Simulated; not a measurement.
**What do other settings change for glassy 60SiO2-30Al2O3-5Li2O-5TiO2 (mol %) (72 atoms)?**

Density of this cell: 2.73 g/cm³. The cell holds 72 atoms: 12 Si, 12 Al, 2 Li, 1 Ti and 45 O. Cell: a = 9.574 Å, b = 9.574 Å, c = 9.574 Å, α = 90.0°, β = 90.0°, γ = 90.0°. 72 atoms (12 Si, 12 Al, 2 Li, 1 Ti, 45 O) placed at random at 2.57 g/cm³, melted at 4000 K for 10 ps at fixed volume with the Morse and Coulomb pair potential with partial charges (Pedone, Malavasi, Menziani, Cormack and Segre, J. Phys. Chem. B 110, 11780 (2006)). Quenched from 4000 K to 300 K at 20 K/ps and fixed volume, held 10 ps at zero pressure.

Geometry: as in the input.

Reference run: Kohn-Sham DFT, PBE, PAW (set soft_2), plane waves, cutoff 420 eV, Γ point, fixed occupations.

* r.m.s. force component: 1.204 eV/Å
* pressure: 10.11 GPa
* gap (highest filled to lowest empty level): 2.36 eV
* SCF cycles: 10
* time: 9 s on 4 threads of Arm Neoverse V2, shared host

**Question.** The same geometry is run again with each of these changes. How far do the results move, and how long does each run take?
- cutoff 200 eV
- support functions medium
- functional BLYP
- norm-conserving potentials (1240 eV)
- accuracy high
- cutoff 250 eV

Differences are against the plane-wave reference (Kohn-Sham DFT, PBE, PAW (set soft_2), plane waves), whose r.m.s. force component is 1.20 eV/Å. Energies are set beside the reference only for runs with its functional, potentials and electron count. The program adds a Pulay correction for the finite basis to its stress, so pressure follows the cutoff otherwise than in a code without one. Times are for 4 threads of Arm Neoverse V2, shared host. The reference's time includes ELF and grids, which some other runs skip.

```tsv
run	Δ force, r.m.s. (meV/Å)	share of r.m.s. force (%)	Δ energy (meV/atom)	Δ pressure (GPa)	Δ gap (eV)	cycles	time	host memory (GiB)
reference	-	-	-	-	-	10	9 s	1
cutoff 200 eV	479	39.8	4467	4.67	0.0979	11	4.8 s	0.54
support functions medium	0.794	0.0659	-4.92	0.0021	-2.0e-4	15	1.7 min	2.2
functional BLYP	51.5	4.27	-	1.82	-0.0523	11	7.9 s	1
norm-conserving potentials (1240 eV)	16.6	1.38	-	-0.0152	-0.0153	13	40 s	3.4
accuracy high	0.018	0.0015	0	0	1.0e-4	13	8.8 s	1.1
cutoff 250 eV	158	13.1	1195	2.18	0.0369	11	4.9 s	0.62
```

Among the changes of functional, dispersion, potentials or spin set against this reference, functional BLYP moves the forces most, by 51 meV/Å r.m.s. (4.3 %). Among numerical settings the force difference runs from 0.018 meV/Å (accuracy high) to 479 meV/Å (cutoff 200 eV). At 72 atoms the run with support functions medium takes roughly 12 times the time of plane waves (whose run also made extra analyses, so the like-for-like ratio is larger), in 15 SCF cycles against 10. In energy the support functions at preset levels lie below plane waves at 420 eV. Their grid holds more waves than that cutoff, so part of the difference is likely the reference's own basis error. 

[Logs are printed without paths, hosts, clocks, repeated set-up lines and the standing remarks that a program may print on its own settings, such as how far it seeks lower states.]

[Hosts, paths, dates, database ids (printed as entryN), source tags and the programs' standing remarks are cut or masked in the printed files.]
